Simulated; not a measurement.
# Squeezing and shearing ThTi2O6 (C2/m) (108 atoms)

Aim: relax ThTi2O6 (C2/m) (108 atoms), then change its volume and shape to read moduli from the stress.

Main program and level: unnamed code; Kohn-Sham DFT, PBE, PAW (set soft_2), plane waves.

### Step 1. The starting structure

The cell holds 108 atoms: 12 Th, 24 Ti and 72 O. Cell: a = 9.822 Å, b = 11.472 Å, c = 14.072 Å, α = 90.0°, β = 118.8°, γ = 90.0°. It derives from ThTi2O6 (C2/m), repeated 1×3×2. ThTi2O6, space group C2/m, structure from the Crystallography Open Database, 1 x 3 x 2 conventional cells; every coordinate displaced by a Gaussian of 0.02 Å.

What the set-up can't give: The Brillouin zone is sampled at Γ only. Spin–orbit coupling is left out, which matters for the levels of the heavy elements.

### Step 2. Single point at the start

A single point comes first, to see the forces before anything moves.

Contents of input.yaml:

```yaml
crystal:
  lattice:
    - [9.822, 0.0, 0.0]
    - [0.0, 11.472, 0.0]
    - [-6.78784, 0.0, 12.32665]
  atoms:
    - { symbol: Th, position: [0.99931, 0.00071, 0.99998] }
    - { symbol: Th, position: [0.49982, 0.16691, 0.00113] }
    - { symbol: Ti, position: [0.81807, 0.00028, 0.19456] }
    - { symbol: Ti, position: [0.17416, 0.00052, 0.30264] }
    - { symbol: Ti, position: [0.3213, 0.166, 0.19379] }
    - { symbol: Ti, position: [0.67748, 0.16674, 0.30226] }
    - { symbol: O, position: [0.79685, 0.16608, 0.20401] }
    - { symbol: O, position: [0.2023, 0.16512, 0.29505] }
    - { symbol: O, position: [0.30454, 0.00145, 0.20637] }
    - { symbol: O, position: [0.7007, 0.00052, 0.29388] }
    - { symbol: O, position: [0.97324, 0.99662, 0.15606] }
    - { symbol: O, position: [0.02387, 0.00066, 0.34052] }
    - { symbol: O, position: [0.47672, 0.16632, 0.15706] }
    - { symbol: O, position: [0.5249, 0.16698, 0.34124] }
    - { symbol: O, position: [0.66227, 0.00044, 0.05921] }
    - { symbol: O, position: [0.34002, 0.99916, 0.44093] }
    - { symbol: O, position: [0.16368, 0.16633, 0.05727] }
    - { symbol: O, position: [0.83582, 0.16404, 0.43975] }
    - { symbol: Th, position: [0.00021, 0.99754, 0.5006] }
    - { symbol: Th, position: [0.50299, 0.16807, 0.49747] }
    - { symbol: Ti, position: [0.81399, 0.00041, 0.69369] }
    - { symbol: Ti, position: [0.17976, 0.00121, 0.80346] }
    - { symbol: Ti, position: [0.3197, 0.16728, 0.69746] }
    - { symbol: Ti, position: [0.67717, 0.1673, 0.80348] }
    - { symbol: O, position: [0.79393, 0.1666, 0.70429] }
    - { symbol: O, position: [0.19943, 0.1668, 0.79105] }
    - { symbol: O, position: [0.29501, 0.99667, 0.7039] }
    - { symbol: O, position: [0.70252, 0.9991, 0.79248] }
    - { symbol: O, position: [0.97343, 0.99979, 0.65845] }
    - { symbol: O, position: [0.02354, 0.99851, 0.84112] }
    - { symbol: O, position: [0.47258, 0.16701, 0.65766] }
    - { symbol: O, position: [0.52356, 0.16796, 0.84252] }
    - { symbol: O, position: [0.65599, 0.99842, 0.5557] }
    - { symbol: O, position: [0.34162, 0.99853, 0.94279] }
    - { symbol: O, position: [0.16403, 0.16694, 0.55941] }
    - { symbol: O, position: [0.8413, 0.16874, 0.94232] }
    - { symbol: Th, position: [0.00017, 0.3328, 0.99999] }
    - { symbol: Th, position: [0.49965, 0.50205, 0.00169] }
    - { symbol: Ti, position: [0.82354, 0.33201, 0.1972] }
    - { symbol: Ti, position: [0.17906, 0.33272, 0.30373] }
    - { symbol: Ti, position: [0.32363, 0.49886, 0.19611] }
    - { symbol: Ti, position: [0.67862, 0.49774, 0.30482] }
    - { symbol: O, position: [0.79455, 0.50111, 0.20692] }
    - { symbol: O, position: [0.19947, 0.49918, 0.2942] }
    - { symbol: O, position: [0.2993, 0.33337, 0.2075] }
    - { symbol: O, position: [0.70201, 0.33174, 0.29315] }
    - { symbol: O, position: [0.97397, 0.33531, 0.15639] }
    - { symbol: O, position: [0.03024, 0.33842, 0.34456] }
    - { symbol: O, position: [0.4777, 0.49752, 0.15873] }
    - { symbol: O, position: [0.52441, 0.50154, 0.34329] }
    - { symbol: O, position: [0.66203, 0.33009, 0.05721] }
    - { symbol: O, position: [0.34385, 0.3354, 0.44303] }
    - { symbol: O, position: [0.15882, 0.50057, 0.05734] }
    - { symbol: O, position: [0.83853, 0.49995, 0.44072] }
    - { symbol: Th, position: [0.99551, 0.32916, 0.4976] }
    - { symbol: Th, position: [0.50066, 0.50134, 0.50162] }
    - { symbol: Ti, position: [0.82134, 0.3289, 0.69822] }
    - { symbol: Ti, position: [0.17831, 0.33464, 0.80246] }
    - { symbol: Ti, position: [0.32083, 0.50081, 0.69677] }
    - { symbol: Ti, position: [0.67807, 0.49958, 0.79858] }
    - { symbol: O, position: [0.79629, 0.50245, 0.70397] }
    - { symbol: O, position: [0.20159, 0.50013, 0.79714] }
    - { symbol: O, position: [0.29531, 0.3337, 0.70573] }
    - { symbol: O, position: [0.70366, 0.33658, 0.7957] }
    - { symbol: O, position: [0.97276, 0.33463, 0.65673] }
    - { symbol: O, position: [0.02637, 0.33452, 0.84429] }
    - { symbol: O, position: [0.47617, 0.49854, 0.65692] }
    - { symbol: O, position: [0.52678, 0.50028, 0.84117] }
    - { symbol: O, position: [0.66256, 0.33619, 0.56046] }
    - { symbol: O, position: [0.33738, 0.33372, 0.94235] }
    - { symbol: O, position: [0.16086, 0.50114, 0.55864] }
    - { symbol: O, position: [0.83968, 0.50206, 0.94316] }
    - { symbol: Th, position: [0.00188, 0.66538, 0.00223] }
    - { symbol: Th, position: [0.50091, 0.8313, 0.00174] }
    - { symbol: Ti, position: [0.82369, 0.66594, 0.19966] }
    - { symbol: Ti, position: [0.17996, 0.66372, 0.30302] }
    - { symbol: Ti, position: [0.32446, 0.83166, 0.19722] }
    - { symbol: Ti, position: [0.67738, 0.83328, 0.30201] }
    [... 24 atom lines left out ...]
    - { symbol: O, position: [0.4719, 0.82995, 0.65523] }
    - { symbol: O, position: [0.52691, 0.83086, 0.84185] }
    - { symbol: O, position: [0.658, 0.66862, 0.55898] }
    - { symbol: O, position: [0.3374, 0.66475, 0.94067] }
    - { symbol: O, position: [0.16066, 0.83219, 0.55641] }
    - { symbol: O, position: [0.83527, 0.83112, 0.94072] }
kpoints:
  mp_grid: { grid: [1, 1, 1] }
hamiltonian:
  xc: pbe
scf:
  occupations: { method: gaussian, width: 0.05 }
output:
  forces: true
```

On the command line:

```bash
> dft run input.yaml --threads 4 --pin off --max-ram 8192MiB --backend cpu --events-out ev --progress --plain --runs-dir out
```

Numbers of over 12 decimals in the logs are rounded to 6 here.

What it wrote:

```text
Engine: dft, x86_64-unknown-linux-gnu
Pseudopotentials: kind: paw
Pseudopotential: Th, paw, valence charge 12, recommended cutoff 420 eV (normal), Th.paw
Pseudopotential: Ti, paw, valence charge 12, recommended cutoff 420 eV (normal), Ti.paw
Pseudopotential: O, paw, valence charge 6, recommended cutoff 420 eV (normal), O.paw
[... 5 lines on functional and potentials left out ...]
Crystal: 108 atoms, lattice volume = 1388.942 Å³
Basis set: ecut = 420 eV, 27193 PW (Γ), exchange–correlation on 144×160×192 points (8 copies of the dense FFT grid, shifted against one another)
Bands: 540, of which v1, the nominal top of the filled ones, is band 432 counted from 1 (431 counted from 0)
Symmetry: 1 space group operations
Space group: P1 (ITA 1), of the structure as read, at distance tolerance 1.1e-4 Å
k-points: 1
[... 7 lines on functional and potentials left out ...]
Initial density: superposition of atomic densities (neutral atoms: chi_scale 0, normalization atom), corrected by the library's trained network
Initial wavefunctions: pseudopotential atomic-orbital guess
Functional: x = pbe(κ = 0.804, μ = 0.219515), c = pbe(β = 0.066725)
SCF iter   1: F=—  HF=-259828.165288 eV  |F-HF|=—  |Δ(HF+E_count)|=         —  Δρ=2.75e-3  dr2=4.56e-2  ethr=1.77e-3  ⟨swp⟩=5.0  Hψ=2070  notcnv=0  defer=16
preconditioner: auto → Resta (q_TF=auto, 2.521 Å⁻¹)  ε∞=6.3  [insulator: Δε(μ)=3.160 eV  Ē_g=11.063 eV  σ=0.050 eV  W_gap=1.00  n_scr=362 (ndim 8)  ℏωp=25.4 eV  f_vac=0.076  D(μ)=0.00/eV (n_scr^D=0)  ε∞_Penn≈6.3]
SCF iter   2: F=—  HF=-259828.196090 eV  |F-HF|=—  |Δ(HF+E_count)|=   3.08e-2  Δρ=1.44e-3  dr2=8.68e-3  ethr=5.28e-6  ⟨swp⟩=2.0  Hψ=1029  notcnv=0  defer=19
SCF iter   3: F=—  HF=-259828.208448 eV  |F-HF|=—  |Δ(HF+E_count)|=   1.24e-2  Δρ=7.16e-4  dr2=2.98e-3  ethr=1.00e-6  ⟨swp⟩=2.0  Hψ=701  notcnv=0
automatic band count: iteration 3 solves 500 bands in place of 540: the levels show a gap, and the empty bands left out lie too high to hold charge; the band table lists the bands solved (type scf.n_extra_bands for more)
SCF iter   4: F=—  HF=-259828.212791 eV  |F-HF|=—  |Δ(HF+E_count)|=   4.34e-3  Δρ=1.53e-4  dr2=3.00e-4  ethr=3.45e-7  ⟨swp⟩=2.0  Hψ=765  notcnv=0
SCF iter   5: F=—  HF=-259828.212880 eV  |F-HF|=—  |Δ(HF+E_count)|=   8.89e-5  Δρ=8.72e-5  dr2=1.08e-4  ethr=3.47e-8  ⟨swp⟩=2.0  Hψ=727  notcnv=0
SCF iter   6: F=—  HF=-259828.212896 eV  |F-HF|=—  |Δ(HF+E_count)|=   1.61e-5  Δρ=2.90e-5  dr2=1.74e-5  ethr=1.25e-8  ⟨swp⟩=2.0  Hψ=657  notcnv=0
SCF iter   7: F=—  HF=-259828.214807 eV  |F-HF|=—  |Δ(HF+E_count)|=   1.91e-3  Δρ=1.40e-5  dr2=2.72e-6  ethr=2.01e-9  ⟨swp⟩=2.0  Hψ=873  notcnv=0
SCF iter   8: F=—  HF=-259828.214810 eV  |F-HF|=—  |Δ(HF+E_count)|=   2.17e-6  Δρ=8.50e-6  dr2=1.04e-6  ethr=3.15e-10  ⟨swp⟩=2.0  Hψ=765  notcnv=0
SCF iter   9: F=—  HF=-259828.214810 eV  |F-HF|=—  |Δ(HF+E_count)|=   1.72e-7  Δρ=3.35e-6  dr2=1.77e-7  ethr=1.20e-10  ⟨swp⟩=2.0  Hψ=744  notcnv=0
SCF iter  10: F=-259828.214810 eV  HF=-259828.214810 eV  |F-HF|=4.10e-9  |Δ(HF+E_count)|=   5.70e-8  Δρ=1.32e-6  dr2=3.01e-8  ethr=1.16e-11  ⟨swp⟩=4.0  Hψ=1369  notcnv=0
SCF 1 converged in 10 iterations: F = -259828.214810 eV  dr2 = 3.01e-8
  greatest PAW one-centre occupation: 0.999 electrons in one spin orbital (limit 2), on the Ti atom at site 59 (counted from 0), in its partial waves of l = 0
SCF converged after 10 iterations
Free energy (F): -259828.214810 eV
Harris-Foulkes:  -259828.214810 eV  (|F-HF|=4.10e-9)
Internal energy: -259828.214810 eV  (E = F + TS)
E sigma→0 (E₀):  -259828.214810 eV
Fermi energy:    10.123306 eV
--- Per-component energies (eV) ---
  E_band       = -5179.855217
  E_kinetic    = 21962.268621
  E_local      = -59849.238668  (includes V_loc(G=0)·N_el)
  E_nonlocal   = 5418.819487
  E_hartree    = 23173.244424
  E_xc         = -12381.115175
  E_vxc        = -11915.247825  (∫ρ·V_xc dr)
  E_paw        = -181052.102607  (= ΣΔE_a)
  E_vpaw       = -7143.132898  (= ΣTr[D̂ρ^β])
  E_aug_tail   = 0.179605  (compensation charges beyond the density's cutoff)
  E_ewald      = -57100.270498
  E_smearing   = -0.000000  (= −TS)
  E_closure    = -0.000000  (closes the sum)
  Σ components = -259828.214810   (vs F -259828.214810, Δ=0.00e0)
--- Forces (eV/Å), atoms counted from 1 ---
  atom   1  Th     0.17599085    -0.50563823    -0.28090996
  atom   2  Th     0.02685811     0.21216488    -0.24083890
  atom   3  Ti     1.34654868    -0.17858465     1.53271068
  atom   4  Ti     0.05472487    -0.53457237    -0.58493391
  atom   5  Ti     0.65940533    -0.23568013     1.51277276
  atom   6  Ti    -0.92877346    -0.10471566    -1.23611599
  atom   7  O     -1.14715000     0.21660459     0.38944530
  atom   8  O      1.21094129     0.53958692    -0.29481206
  atom   9  O     -1.35915562    -0.28893108     0.02500109
  atom  10  O      1.22112410    -0.50854217    -0.25012314
  atom  11  O      1.02164673     0.18954586    -1.25889440
  atom  12  O     -1.68115636     0.07897767     1.62297876
  atom  13  O      1.04271185     0.05291158    -1.19472224
  atom  14  O     -1.02216253     0.09175887     1.29109230
[...]
atom 107  O     -1.06926689     0.08510987    -1.10302221
  atom 108  O      1.27421551     0.34953703     1.67180661
  max |Σ_I F_I| component: 2.50e-5 eV/Å
```

Elapsed: 16 s, on 4 threads of Intel Xeon Platinum 8488C (Sapphire Rapids), shared host; peak memory 2.4 GiB.

Reading the cycles: dr2 is the Hartree energy of the density residual (eV), the measure of convergence; HF is the Harris–Foulkes estimate of the energy, which meets the free energy F at convergence.

The r.m.s. force at the start is 0.85 eV/Å.

### Step 3. Cell and atoms relaxed

Cell and atoms are freed together, to release stress as well as forces.

Contents of input.yaml:

```yaml
crystal:
  lattice:
    - [9.822, 0.0, 0.0]
    - [0.0, 11.472, 0.0]
    - [-6.78784, 0.0, 12.32665]
  atoms:
    [... the 108 atom lines of step 2 ...]
kpoints:
  mp_grid: { grid: [1, 1, 1] }
hamiltonian:
  xc: pbe
scf:
  occupations: { method: gaussian, width: 0.05 }
output:
  forces: true
relax:
  f_tol: 0.05
  max_steps: 150
  cell: {}
```

What it wrote:

```text
[...]
Crystal: 108 atoms, lattice volume = 1388.942 Å³
Basis set: ecut = 420 eV, 27193 PW (Γ), exchange–correlation on 144×160×192 points (8 copies of the dense FFT grid, shifted against one another)
Bands: 540, of which v1, the nominal top of the filled ones, is band 432 counted from 1 (431 counted from 0)
Symmetry: 1 space group operations
[...]
k-points: 1
[...]
SCF iter   1: F=—  HF=-259828.165290 eV  |F-HF|=—  |Δ(HF+E_count)|=         —  Δρ=2.75e-3  dr2=4.56e-2  ethr=1.77e-3  ⟨swp⟩=5.0  Hψ=2070  notcnv=0  defer=16
[...]
SCF iter  10: F=-259828.214810 eV  HF=-259828.214810 eV  |F-HF|=4.45e-9  |Δ(HF+E_count)|=   5.69e-8  Δρ=1.31e-6  dr2=2.98e-8  ethr=1.16e-11  ⟨swp⟩=4.0  Hψ=1409  notcnv=0
SCF 1 converged in 10 iterations: F = -259828.214810 eV  dr2 = 2.98e-8
[...]
relax step   1: F+E_penalty+E_count = -259828.21480989 eV  Δ(F+E_penalty+E_count) = +0.000e0 eV  max|allowed force component| = 1.978e0 eV/Å  Δτ_max = 0.0000 Å  P = +4.669 GPa  Ω = 1388.942 Å³  (10 SCF iters, dr2 threshold 1.00e-7 eV, accepted)
[... from here on, the SCF cycles and remarks between the steps are left out ...]
relax step   2: F+E_penalty+E_count = -259831.42040733 eV  Δ(F+E_penalty+E_count) = -3.206e0 eV  max|allowed force component| = 2.101e0 eV/Å  Δτ_max = 0.1632 Å  P = +4.268 GPa  Ω = 1388.288 Å³  energy of the carried Pulay correction = +2.433e-3 eV  (9 SCF iters, dr2 threshold 1.08e-5 eV, accepted)
relax step   3: F+E_penalty+E_count = -259832.55771570 eV  Δ(F+E_penalty+E_count) = -1.137e0 eV  max|allowed force component| = 7.277e-1 eV/Å  Δτ_max = 0.2000 Å  P = -0.268 GPa  Ω = 1402.542 Å³  energy of the carried Pulay correction = -5.036e-2 eV  (9 SCF iters, dr2 threshold 1.08e-5 eV, accepted)
relax step   4: F+E_penalty+E_count = -259832.47423878 eV  Δ(F+E_penalty+E_count) = +8.348e-2 eV  max|allowed force component| = 7.495e-1 eV/Å  Δτ_max = 0.2000 Å  P = +0.172 GPa  Ω = 1413.866 Å³  energy of the carried Pulay correction = -9.192e-2 eV  (9 SCF iters, dr2 threshold 1.08e-5 eV, rejected (line search))
relax step   5: F+E_penalty+E_count = -259833.27412353 eV  Δ(F+E_penalty+E_count) = -7.164e-1 eV  max|allowed force component| = 1.954e-1 eV/Å  Δτ_max = 0.1000 Å  P = -0.438 GPa  Ω = 1415.033 Å³  energy of the carried Pulay correction = -9.618e-2 eV  (14 SCF iters, accepted)
relax step   6: F+E_penalty+E_count = -259833.32172286 eV  Δ(F+E_penalty+E_count) = -4.760e-2 eV  max|allowed force component| = 1.702e-2 eV/Å  Δτ_max = 0.0329 Å  P = -0.028 GPa  Ω = 1415.305 Å³  energy of the carried Pulay correction = -9.718e-2 eV  (7 SCF iters, dr2 threshold 2.39e-6 eV, accepted)
relax step   7: F+E_penalty+E_count = -259833.32203055 eV  Δ(F+E_penalty+E_count) = -3.077e-4 eV  max|allowed force component| = 4.214e-3 eV/Å  Δτ_max = 0.0075 Å  P = -0.005 GPa  Ω = 1415.529 Å³  energy of the carried Pulay correction = -9.799e-2 eV  (9 SCF iters, dr2 threshold 2.02e-8 eV, accepted)
relax step   8: F+E_penalty+E_count = -259833.43478162 eV  Δ(F+E_penalty+E_count) = -1.128e-1 eV  max|allowed force component| = 4.338e-3 eV/Å  Δτ_max = 0.0000 Å  P = +0.151 GPa  Ω = 1415.529 Å³  stress off target by 1.84e-1 GPa  SCF on the basis re-selected at this cell (its energy is not comparable with the rows above)  (7 SCF iters)
relax step   9: F+E_penalty+E_count = -259833.43046467 eV  Δ(F+E_penalty+E_count) = +4.317e-3 eV  max|allowed force component| = 3.355e-3 eV/Å  Δτ_max = 0.0021 Å  P = +0.004 GPa  Ω = 1416.889 Å³  energy of the carried Pulay correction = -5.108e-3 eV  (7 SCF iters, dr2 threshold 8.50e-8 eV, accepted)
relax step  10: F+E_penalty+E_count = -259833.43494665 eV  Δ(F+E_penalty+E_count) = -4.482e-3 eV  max|allowed force component| = 3.368e-3 eV/Å  Δτ_max = 0.0000 Å  P = +0.006 GPa  Ω = 1416.889 Å³  stress off target by 2.51e-2 GPa  SCF on the basis re-selected at this cell (its energy is not comparable with the rows above)  (5 SCF iters)
[...]
SCF converged after 5 iterations
Free energy (F): -259833.434947 eV
[...]
Internal energy: -259833.434947 eV  (E = F + TS)
E sigma→0 (E₀):  -259833.434947 eV
Fermi energy:    9.632753 eV
[...]
--- Forces (eV/Å), atoms counted from 1 ---
  atom   1  Th     0.00033891     0.00036765     0.00048242
  atom   2  Th    -0.00057482    -0.00040276     0.00108623
  atom   3  Ti    -0.00167594     0.00016536     0.00039719
  atom   4  Ti     0.00132433     0.00019310    -0.00054795
  atom   5  Ti     0.00002610    -0.00028875     0.00088440
  atom   6  Ti     0.00083011    -0.00023674    -0.00129687
  atom   7  O     -0.00042450     0.00020308    -0.00077143
  atom   8  O      0.00029857     0.00038641     0.00086784
  atom   9  O     -0.00042312    -0.00009916    -0.00028742
  atom  10  O      0.00073478    -0.00014070     0.00108547
  atom  11  O      0.00079010     0.00002981    -0.00286974
  atom  12  O     -0.00034526     0.00009793     0.00329591
  atom  13  O      0.00050630     0.00003345    -0.00309034
  atom  14  O     -0.00126327     0.00042722     0.00292873
[...]
atom 107  O     -0.00107112    -0.00034342     0.00046280
  atom 108  O      0.00116443    -0.00054881    -0.00001139
  max |Σ_I F_I| component: 6.27e-7 eV/Å
--- Stress (GPa, compression-positive) ---
        0.024976      -0.000285      -0.001782
       -0.000285      -0.010852       0.000370
       -0.001782       0.000370       0.004365
  P = ⅓ Tr σ = 0.0062 GPa (0.062 kbar)
--- Relaxed structure (8 steps of the walk, 7 accepted, 2 SCFs on fresh bases) ---
  F+E_penalty+E_count = -259833.43494665 eV   max|allowed force component| = 3.368e-3 eV/Å   (the final SCF, on the basis selected at the relaxed cell)
  cell:  # Å, volume = 1416.8892 Å³
    - [9.938199, 3.1315272641155076e-5, -0.016115]
    - [3.657593237012126e-5, 11.511809, -2.924524877066967e-5]
    - [-6.888368, -5.306550928680084e-5, 12.395845]
  atoms:
    - { symbol: Th, position: [0.999731, -0.000272976, 0.999788] }
    - { symbol: Th, position: [0.499949, 0.166405, -0.000127179] }
    - { symbol: Ti, position: [0.823278, -0.000277249, 0.196296] }
    - { symbol: Ti, position: [0.176353, -0.000270896, 0.303357] }
[...]
- { symbol: O, position: [0.845311, 0.833023, 0.944742] }
```

Elapsed: 2.4 min, on 4 threads; peak memory 2.5 GiB.

The relaxation converged after 8 steps, with a largest force component of 0.0034 eV/Å.

[end of part 1 of 3]

[Logs are printed without paths, hosts, clocks, repeated set-up lines and the standing remarks that a program may print on its own settings, such as how far it seeks lower states.]

[Hosts, paths, dates, database ids (printed as entryN), source tags and the programs' standing remarks are cut or masked in the printed files.]
